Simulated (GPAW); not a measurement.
# SnS: G0W0 with GPAW, start to end

Aim: the G0W0 gap of SnS on PBE, step by step.

Calculated with GPAW 26.7.0; PBE and many-body steps on it, plane waves.

### 1. The starting structure

The cell holds 4 atoms: 2 Sn and 2 S. Cell: a = 3.987 Å, b = 4.334 Å, c = 13.900 Å, α = 90.0°, β = 90.0°, γ = 90.0°. It derives from SnS. Vacuum lies along c.

### 2. Ground state

This step: GPAW 26.7.0; DFT, PBE, plane waves, PAW.

The ground-state density comes first.

run.py

```python
import json
import numpy as np
from gpaw.mpi import world
from ase import Atoms
from gpaw import GPAW, PW, FermiDirac

atoms = Atoms(['Sn', 'Sn', 'S', 'S'],
    cell=[[3.9870000000, 0.0000000000, 0.0000000000],
      [0.0000000000, 4.3340000000, 0.0000000000],
      [0.0000000000, 0.0000000000, 13.9000000000]],
    scaled_positions=[[0.2500000000, 0.3802000000, 0.3947683453],
      [0.7500000000, 0.8802000000, 0.6052316547],
      [0.2500000000, 0.4793000000, 0.5812201439],
      [0.7500000000, 0.9793000000, 0.4187798561]],
    pbc=(True, True, False))
calc = GPAW(mode=PW(450),
    xc='PBE',
    kpts={'size': (8, 8, 1), 'gamma': True},
    occupations=FermiDirac(0.001),
    nbands=-8,
    convergence={'density': 1e-6, 'bands': -3},
    maxiter=100,
    txt='gs.txt')
atoms.calc = calc
res = {'energy': atoms.get_potential_energy(), 'forces': atoms.get_forces(), 'stress': atoms.get_stress()}
kpts = calc.get_ibz_k_points()
res['kpts'] = kpts
res['eigenvalues'] = [calc.get_eigenvalues(kpt=k) for k in range(len(kpts))]
res['n_electrons'] = calc.get_number_of_electrons()
calc.write('gs.gpw')

if world.rank == 0:
    with open('result.json', 'w') as f:
        json.dump(res, f, default=lambda x: x.tolist())
```

Run with:

```bash
> mpirun -n 8 gpaw python run.py
```

Numbers of over 12 decimals in the logs are rounded to 6 here.

The program printed:

```text
__  _  _
 | _ |_)|_||  |
 |__||  | ||/\| - 26.7.0

Input parameters:
  mode=PW(ecut=450.000000),
  convergence={'density': 1e-06, 'bands': -3},
  kpts=MonkhorstPack(size=(8, 8, 1), gamma=True),
  maxiter=100,
  nbands=-8,
  occupations=Occupations(name='fermi-dirac', width=0.001, fixmagmom=False),
  xc=XC(name='PBE')
  [... matrices ...]
Diagonalizing LCAO Hamiltonian
Converting LCAO to pw mode
    .---------.
   /|         |
  / |         |
 *  |         |
 |  |         |
 |  |         |
 |  |         |
 |  |      Sn |
 |  |         |
 |  |S        |
 |  |      S  |
 |  |         |
 |  |Sn       |
 |  |         |
 |  |         |
 |  |         |
 |  |         |
 |  .---------.
 | /         /
 |/         /
 *---------*

Atoms  # Å, Bohr magnetons
|   | symbol |        x |        y |        z |    initial magnetic moments |
| 0 |     Sn | 0.996750 | 1.647787 | 5.487280 | ( 0.0000,  0.0000,  0.0000) |
| 1 |     Sn | 2.990250 | 3.814787 | 8.412720 | ( 0.0000,  0.0000,  0.0000) |
| 2 |      S | 0.996750 | 2.077286 | 8.078960 | ( 0.0000,  0.0000,  0.0000) |
| 3 |      S | 2.990250 | 4.244286 | 5.821040 | ( 0.0000,  0.0000,  0.0000) |

Unit cell  # Å
| periodic |        x |        y |         z |   lengths |    angles |
|      yes | 3.987000 | 0.000000 |  0.000000 |  3.987000 | 90.000000 |
|      yes | 0.000000 | 4.334000 |  0.000000 |  4.334000 | 90.000000 |
|       no | 0.000000 | 0.000000 | 13.900000 | 13.900000 | 90.000000 |

Number of symmetries: 1
Symmetry operations  # r_c * U_cc + t_c -> r_c
|   | kind |            matrix            |
| 0 |  E   |  1, 0, 0,  0, 1, 0,  0, 0, 1 |

BZ-sampling:
  Number of BZ points: 64
  Number of IBZ points: 34

  Monkhorst-Pack size: [8, 8, 1]
  Monkhorst-Pack shift: [0.0625, 0.0625, 0.0]

K-points  # in reciprocal-cell coordinates
|     |                                coordinates |     weight |
|   0 | (  0.00000000,   0.00000000,   0.00000000) | 0.01562500 |
|   1 | (  0.00000000,   0.12500000,   0.00000000) | 0.03125000 |
|   2 | (  0.00000000,   0.25000000,   0.00000000) | 0.03125000 |
|   3 | (  0.00000000,   0.37500000,   0.00000000) | 0.03125000 |
|   4 | (  0.00000000,   0.50000000,   0.00000000) | 0.01562500 |
|   5 | (  0.12500000,  -0.37500000,   0.00000000) | 0.03125000 |
|   6 | (  0.12500000,  -0.25000000,   0.00000000) | 0.03125000 |
|   7 | (  0.12500000,  -0.12500000,   0.00000000) | 0.03125000 |
|   8 | (  0.12500000,   0.00000000,   0.00000000) | 0.03125000 |
|   9 | (  0.12500000,   0.12500000,   0.00000000) | 0.03125000 |
| ... |                                            |            |
|  33 | (  0.50000000,   0.50000000,   0.00000000) | 0.01562500 |

Plane wave coefficients: 5244
Cutoff: 450.000000 eV

Spin-components: 1 (collinear spins)
Bands:           28
Projectors:      22
Spin-degeneracy: 2
Datatype:        complex128

  Storage: CPU
  Wave functions: 79_373_952 bytes (9_921_744 per core)
  Projectors: 68_034_816 bytes (8_504_352 per core)
  [... matrices ...]
Parallelization:
  kpt:    4
  domain: 2
  band:   1

Density:
  Valence electrons: 40.0
  Components: 1
  Grid points: [20 24 70]
  Charge: 0.0  # |e|

Potential:
  Grid points: [20 24 70]

species:
  Sn:
    name:    Tin
    Z:       50.0
    valence: 14
    core:    36
    charge:  0.0  # [|e|]
    compensation charges:
      type: gauss
      rc: 0.38  # [Å]
      lmax: 2
    cutoffs:
      filter: 2.23  # [Å]
      core: 2.35  # [Å]
    projectors
    | kind |    occ | energy [eV] | rcut [Å] |
    |   5s |  2.000 |     -10.538 |    1.201 |
    |   5p |  2.000 |      -3.696 |    1.270 |
    |   4d | 10.000 |     -25.845 |    1.185 |
    |    s |        |      16.674 |    1.201 |
    |    p |        |      23.515 |    1.270 |
    |    d |        |       1.367 |    1.185 |

    Using partial waves for Sn as LCAO basis

  S:
    name:    Sulfur
    Z:       16.0
    valence: 6
    core:    10
    charge:  0.0  # [|e|]
    compensation charges:
      type: gauss
      rc: 0.24  # [Å]
      lmax: 2
    cutoffs:
      filter: 1.77  # [Å]
      core: 1.66  # [Å]
    projectors
    | kind |    occ | energy [eV] | rcut [Å] |
    |   3s |  2.000 |     -17.254 |    0.974 |
    |   3p |  4.000 |      -7.008 |    0.979 |
    |    s |        |       9.957 |    0.974 |
    |    p |        |      20.203 |    0.979 |
    |    d |        |       0.000 |    0.900 |

    Using partial waves for S as LCAO basis

Reference energy: -357736.626409  # eV

eigensolver:
  PPCG
  Converge bands: -3
  niter=2

density mixing:
  MSR1-Mixer
  Pratt-step length: 0.05
  Maximum mixing coefficient: 0.75
  Old densities: 10
  SVD Regularization: 0.005
  Good broyden scale: 1.0
  Trust region scale: 1.0
  Backstep threshold: 4.0
  History deletion threshold: 6.0
  Fourier metric: weight=20.0, sigma=0.015

occupation numbers:
  Fermi-Dirac:
    width: 0.0010  # eV

poisson solver:
  ecut: 3600.000000  # eV

xc functional:
  name: PBE with 2 nearest neighbor stencil

Initialization done in: 6.989 s

convergence criteria:
- Maximum integral of absolute [dens]ity change: 1e-06 electrons / valence electron
- Maximum [total energy] change in last 3 cyles: 0.0005 eV / valence electron
- Maximum integral of absolute [eigenst]ate change: 4e-08 eV^2 / valence electron
maximum number of iterations: 100

SCF iterations
|iter     |     time |      energy | eigst |  dens |
|iter:   1|  |  -18.499840 | +0.58 |       |
|iter:   2|  |  -18.347289 | -0.68 | -1.18 |
|iter:   3|  |  -17.829421 | -1.03 | -1.23 |
|iter:   4|  |  -17.826810 | -1.88 | -1.73 |
|iter:   5|  |  -17.825207c| -2.37 | -2.14 |
|iter:   6|  |  -17.824983c| -3.45 | -2.48 |
|iter:   7|  |  -17.825027c| -4.68 | -3.27 |
|iter:   8|  |  -17.825033c| -5.27 | -3.75 |
|iter:   9|  |  -17.825029c| -5.77 | -3.91 |
|iter:  10|  |  -17.825029c| -7.04 | -4.50 |
|iter:  11|  |  -17.825029c| -7.74c| -5.17 |
|iter:  12|  |  -17.825029c| -8.11c| -5.71 |
|iter:  13|  |  -17.825029c| -8.49c| -6.17c|

Converged in 13 steps
SCF loop duration: 34.338 s (2.641 s/step)
Energy contributions relative to reference atoms: (reference = -357736.626409)
  [... matrices ...]
Energy contributions:
  Kinetic:          24.621405
  Coulomb:         -25.674389
  Zero:              0.128778
  External:          0.000000
  Xc:              -16.900822
  Entropy:          -0.000000
  Spinorbit:         0.000000
  ----------------------------
  Free energy:     -17.825029
  Extrapolated:    -17.825029

dipole moment: (0.000005, 18.944543, 0.000018)  # |e|*Ang

Fermi level: -0.023
Eigenvalues  # (at kpt = [0.000, 0.000, 0.000])
| band index |      eig [eV] | occ [0-2] |
|          0 |       -21.424 |     2.000 |
|        ... |               |           |
|         12 |        -6.771 |     2.000 |
|         13 |        -4.719 |     2.000 |
|         14 |        -4.265 |     2.000 |
|         15 |        -3.592 |     2.000 |
|         16 |        -3.449 |     2.000 |
|         17 |        -2.260 |     2.000 |
|         18 |        -2.200 |     2.000 |
|         19 |        -0.567 |     2.000 |
|         20 |         1.072 |     0.000 |
[...]
|         26 |         5.026 |     0.000 |
|         27 |         5.742 |     0.000 |

Gap: 1.523 eV
Transition (v -> c):
  (s=0, k=3, n=19, [0.00, 0.38, 0.00]) -> (s=0, k=0, n=20, [0.00, 0.00, 0.00])
Direct/indirect transitions are different
Direct gap: 1.639 eV
Transition at: (s=0, k=0, n=19, [0.00, 0.00, 0.00])
vacuum-level: 4.141  # V

Forces  # eV/Ang
|        x |        y |        z |
|  0.00000 |  0.18184 |  0.03943 |  # Sn   0
|  0.00000 |  0.18184 | -0.03943 |  # Sn   1
| -0.00000 | -0.18183 | -0.12473 |  # S    2
|  0.00000 | -0.18184 |  0.12473 |  # S    3

Force computation time: 0.174  # s

Stress tensor  # eV/Ang^3
|         x |         y |         z |
| -0.002131 |  0.000000 | -0.000000 |
|  0.000000 | -0.001985 |  0.000000 |
| -0.000000 |  0.000000 |  0.004341 |

Stress computation time: 0.983  # s

# Writing to gs.gpw (mode='')
  [... matrices ...]
```

Elapsed: 47 s, on 8 MPI ranks of Arm Neoverse V1, shared host; peak memory 1.5 GiB; 3.9 min of CPU time.

This step gave:

```yaml
total_energy: -17.83 eV
gap: 1.523 eV
k_of_the_valence_top: 0, 0.375, 0
k_of_the_conduction_bottom: 0, 0, 0
least_direct_gap: 1.639 eV
```

The gap is indirect, with the least direct gap 0.12 eV higher.

### 3. Bands along the symmetry lines

Levels along a band path, at the cheap level, show where the edges lie and whether the meshes to come will hold them.

run.py

```python
import json
import numpy as np
from gpaw.mpi import world
from gpaw import GPAW

path = [[0.000000, 0.000000, 0.000000],
    [0.062500, 0.000000, 0.000000],
    [0.125000, 0.000000, 0.000000],
    [0.187500, 0.000000, 0.000000],
    [0.250000, 0.000000, 0.000000],
    [0.312500, 0.000000, 0.000000],
    [0.375000, 0.000000, 0.000000],
    [0.437500, 0.000000, 0.000000],
    [0.500000, 0.000000, 0.000000],
    [0.500000, 0.062500, 0.000000],
    [0.500000, 0.125000, 0.000000],
    [0.500000, 0.187500, 0.000000],
    [0.500000, 0.250000, 0.000000],
    [0.500000, 0.312500, 0.000000],
    [0.500000, 0.375000, 0.000000],
    [0.500000, 0.437500, 0.000000],
    [0.500000, 0.500000, 0.000000],
    [0.437500, 0.500000, 0.000000],
    [0.375000, 0.500000, 0.000000],
    [0.312500, 0.500000, 0.000000],
    [0.250000, 0.500000, 0.000000],
    [0.187500, 0.500000, 0.000000],
    [0.125000, 0.500000, 0.000000],
    [0.062500, 0.500000, 0.000000],
    [0.000000, 0.500000, 0.000000],
    [0.000000, 0.437500, 0.000000],
    [0.000000, 0.375000, 0.000000],
    [0.000000, 0.312500, 0.000000],
    [0.000000, 0.250000, 0.000000],
    [0.000000, 0.187500, 0.000000],
    [0.000000, 0.125000, 0.000000],
    [0.000000, 0.062500, 0.000000],
    [0.000000, 0.000000, 0.000000]]
calc = GPAW('gs.gpw').fixed_density(kpts=path,
    symmetry='off',
    nbands=30,
    convergence={'bands': 26},
    txt='bands.txt')
res = {}
kpts = calc.get_ibz_k_points()
res['kpts'] = kpts
res['eigenvalues'] = [calc.get_eigenvalues(kpt=k) for k in range(len(kpts))]
res['n_electrons'] = calc.get_number_of_electrons()

if world.rank == 0:
    with open('result.json', 'w') as f:
        json.dump(res, f, default=lambda x: x.tolist())
```

Run with:

```bash
> mpirun -n 8 gpaw python run.py
```

The program printed:

```text
Diagonalizing LCAO Hamiltonian
Converting LCAO to pw mode
convergence criteria:
- Maximum integral of absolute [eigenst]ate change: 4e-08 eV^2 / valence electron
maximum number of iterations: 100

SCF iterations
|iter     |     time |      energy | eigst |  dens |
|iter:   1|  |             | +0.71 |       |
|iter:   2|  |             | -0.21 |       |
|iter:   3|  |             | -0.95 |       |
[...]
|iter:  11|  |             | -6.30 |       |
|iter:  12|  |             | -6.97 |       |
|iter:  13|  |             | -7.65c|       |
SCF steps: 13
  __  _  _
 | _ |_)|_||  |
 |__||  | ||/\| - 26.7.0

Input parameters:
  mode=PW(ecut=450.000000),
  convergence={'bands': 26},
  gpts=array([20, 24, 70]),
  kpts=KPoints(kpts=array([[0.    , 0.    , 0.    ],
         [0.0625, 0.    , 0.    ],
         [0.125 , 0.    , 0.    ],
         [0.1875, 0.    , 0.    ],
         [0.25  , 0.    , 0.    ],
         [0.3125, 0.    , 0.    ],
         [0.375 , 0.    , 0.    ],
[...]
[0.5   , 0.0625, 0.    ],
[...]
[0.5   , 0.1875, 0.    ],
[...]
[0.5   , 0.3125, 0.    ],
[...]
[0.1875, 0.5   , 0.    ],
[...]
[0.0625, 0.5   , 0.    ],
[...]
[0.    , 0.25  , 0.    ],
         [0.    , 0.1875, 0.    ],
         [0.    , 0.125 , 0.    ],
         [0.    , 0.0625, 0.    ],
         [0.    , 0.    , 0.    ]])),
  maxiter=100,
  nbands=30,
  occupations=Occupations(name='fermi-dirac', width=0.001, fixmagmom=False),
  parallel={},
  symmetry=Symmetry(point_group=False, time_reversal=False),
  xc=XC(name='PBE')
  [... matrices ...]
timing:  # [seconds]
  Total: 0.112  # ━━━━━━━━━━━━━━━━━━━━━━━━━━━━━━━━━━━━━━━━━━━━━━━━━━━━━━━━━━━
```

Run time: 92 s. Hardware: 8 MPI ranks; peak memory 1.6 GiB.

This step gave:

```
gap                        : 1.523 eV
k of the valence top       : 0, 0.375, 0
k of the conduction bottom : 0, 0, 0
least direct gap           : 1.639 eV
```

The gap is 1.523 eV, as in the run before at this level.

Electronic bands along the path, in eV, zero at the top of the highest filled band:

| point | band 17 | band 18 | band 19 | band 20 | band 21 | band 22 | band 23 | band 24 |
| --- | --- | --- | --- | --- | --- | --- | --- | --- |
| Γ | -3.00 | -1.81 | -1.75 | -0.12 | 1.52 | 3.19 | 3.58 | 3.93 |
| halfway | -2.54 | -1.75 | -0.89 | -0.46 | 2.04 | 2.39 | 3.45 | 3.64 |
| X | -1.93 | -1.93 | -0.60 | -0.60 | 1.80 | 1.80 | 2.92 | 2.92 |
| halfway | -2.48 | -2.48 | -1.22 | -1.22 | 2.60 | 2.60 | 3.77 | 3.77 |
| S | -3.38 | -3.38 | -1.43 | -1.43 | 3.36 | 3.36 | 4.52 | 4.52 |
| halfway | -2.31 | -2.31 | -1.09 | -1.09 | 2.80 | 2.80 | 3.97 | 3.97 |
| Y | -1.97 | -1.97 | -0.30 | -0.30 | 2.00 | 2.00 | 3.34 | 3.34 |
| halfway | -2.38 | -1.72 | -0.60 | -0.55 | 2.09 | 2.38 | 3.27 | 3.70 |
| Γ | -3.00 | -1.81 | -1.75 | -0.12 | 1.52 | 3.19 | 3.58 | 3.93 |

### 4. Empty states on the mesh, 6×4×1 mesh, 263 bands

The sums over transitions need many empty states on a uniform mesh; this step solves for them.

run.py

```python
import json
import numpy as np
from gpaw.mpi import world
from gpaw import GPAW

calc = GPAW('gs.gpw').fixed_density(kpts={'size': (6, 4, 1), 'gamma': True},
    nbands=306,
    convergence={'bands': 263},
    update_fermi_level=True,
    txt='nscf.txt')
calc.write('full.gpw', mode='all')
res = {}
kpts = calc.get_ibz_k_points()
res['kpts'] = kpts
res['eigenvalues'] = [calc.get_eigenvalues(kpt=k) for k in range(len(kpts))]
res['n_electrons'] = calc.get_number_of_electrons()

if world.rank == 0:
    with open('result.json', 'w') as f:
        json.dump(res, f, default=lambda x: x.tolist())
```

Run with:

```bash
> mpirun -n 8 gpaw python run.py
```

The program printed:

```text
Diagonalizing LCAO Hamiltonian
Converting LCAO to pw mode
convergence criteria:
- Maximum integral of absolute [eigenst]ate change: 4e-08 eV^2 / valence electron
maximum number of iterations: 100

SCF iterations
|iter     |     time |      energy | eigst |  dens |
|iter:   1|  |             | +4.26 |       |
|iter:   2|  |             | +3.07 |       |
|iter:   3|  |             | +1.97 |       |
[...]
|iter:  16|  |             | -7.11 |       |
|iter:  17|  |             | -7.29 |       |
|iter:  18|  |             | -7.60c|       |
SCF steps: 18
  __  _  _
 | _ |_)|_||  |
 |__||  | ||/\| - 26.7.0

Input parameters:
  mode=PW(ecut=450.000000),
  convergence={'bands': 263},
  gpts=array([20, 24, 70]),
  kpts=MonkhorstPack(size=(6, 4, 1), gamma=True),
  maxiter=100,
  nbands=306,
  occupations=Occupations(name='fermi-dirac', width=0.001, fixmagmom=False),
  parallel={},
  xc=XC(name='PBE')
# Writing to full.gpw (mode='all')
  [... matrices ...]

timing:  # [seconds]
  Total: 0.586  # ━━━━━━━━━━━━━━━━━━━━━━━━━━━━━━━━━━━━━━━━━━━━━━━━━━━━━━━━━━━
```

Run time: 4 min. Hardware: 8 MPI ranks; peak memory 2.5 GiB; 26 min of CPU time.

This step gave:

| Quantity | Value |
| --- | --- |
| gap | 1.639 eV |
| k of the valence top | 0, 0, 0 |
| k of the conduction bottom | 0, 0, 0 |
| least direct gap | 1.639 eV |
| k points computed | 14 |
| lowest point of the top converged band, above the valence top | 56.0822 eV |

On this mesh the gap is 1.639 eV. The earlier step found 1.523 eV, so this mesh misses an edge.

(Continued in part 2 of 2.)

[Paths, hosts, dates, memory and timing lines, banners, echoed tables and standing remarks are left out of the program output.]

[Logs are printed without paths, hosts, clocks, repeated set-up lines and the standing remarks that a program may print on its own settings, such as how far it seeks lower states.]

[Runs of the session that timed out or met a known fault of the program may be left out.]

[Hosts, paths, dates, database ids (printed as entryN), source tags and the programs' standing remarks are cut or masked in the printed files.]
